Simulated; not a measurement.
**BaF2 (Fm-3m): refractive index against wavelength**

The refractive index of BaF2 (Fm-3m) below the direct gap (6.93 eV on the mesh) is read from one computed spectrum, n = √(Re ε).

Cell: a, b, c = 4.384, 4.384, 4.384 Å (primitive vectors), 3 atoms.

Method: PBE, independent particles, k-mesh 10×10×10 with interpolation inside its cells, Gaussian parameter 0.1 eV.

Launch of the response step: `dft run input.yaml --threads 4 --pin off --max-ram 8192MiB --backend cpu --events-out ev --progress --plain --runs-dir out`. The run took 9 s, on 4 threads of Arm Neoverse V1, with other jobs on the host.

| wavelength (nm) | photon energy E (eV) | n |
| --- | --- | --- |
| 633 | 1.959 | 1.5984 |
| 532 | 2.331 | 1.6037 |
| 450 | 2.755 | ? |
| 405 | 3.061 | 1.6174 |
| 365 | 3.397 | 1.6254 |
| 308 | 4.025 | 1.6439 |
| 266 | 4.661 | 1.6683 |

In the single-oscillator model n² − 1 = E₀E_d/(E₀² − E²), so 1/(n² − 1) = E₀/E_d − E²/(E₀E_d) is linear in E².

Working, on the rows shown:

| x = E² (eV²) | y = 1/(n² − 1) |
| --- | --- |
| 3.83641 | 0.643135 |
| 5.43137 | 0.636192 |
| 9.37179 | 0.618818 |
| 11.5384 | 0.609041 |
| 16.2043 | 0.587404 |
| 21.7255 | 0.560782 |

Means: x̄ = 11.351, ȳ = 0.60923. Σ(x − x̄)(y − ȳ) = -1.042, Σ(x − x̄)² = 226.6. Slope = -1.042 / 226.6 = -0.004597; intercept = ȳ − slope · x̄ = 0.66141. Turned back into n, the line misses the rows shown by at most 0.00072.

**Question.** Predict the last column of the withheld row from the fit.

**Answer.** At x = 7.5912 the line gives y = 0.62651, that is 1.6113. The run gave 1.6111, so the interpolation is off by 0.00015, 0.2 % of the range in the table.

Refitted with all rows, the slope is -0.0046 and the intercept 0.66147. These give E₀ = √(intercept/−slope) = 11.99 eV and E_d = E₀/intercept = 18.1 eV; E₀ is 1.7 times the direct gap. The electronic limit at long wavelengths, without lattice vibrations, is n = √(1 + 1/intercept) = 1.585. Excitons are left out and so are local fields; PBE gaps are as a rule too small. Spin-orbit coupling is left out.
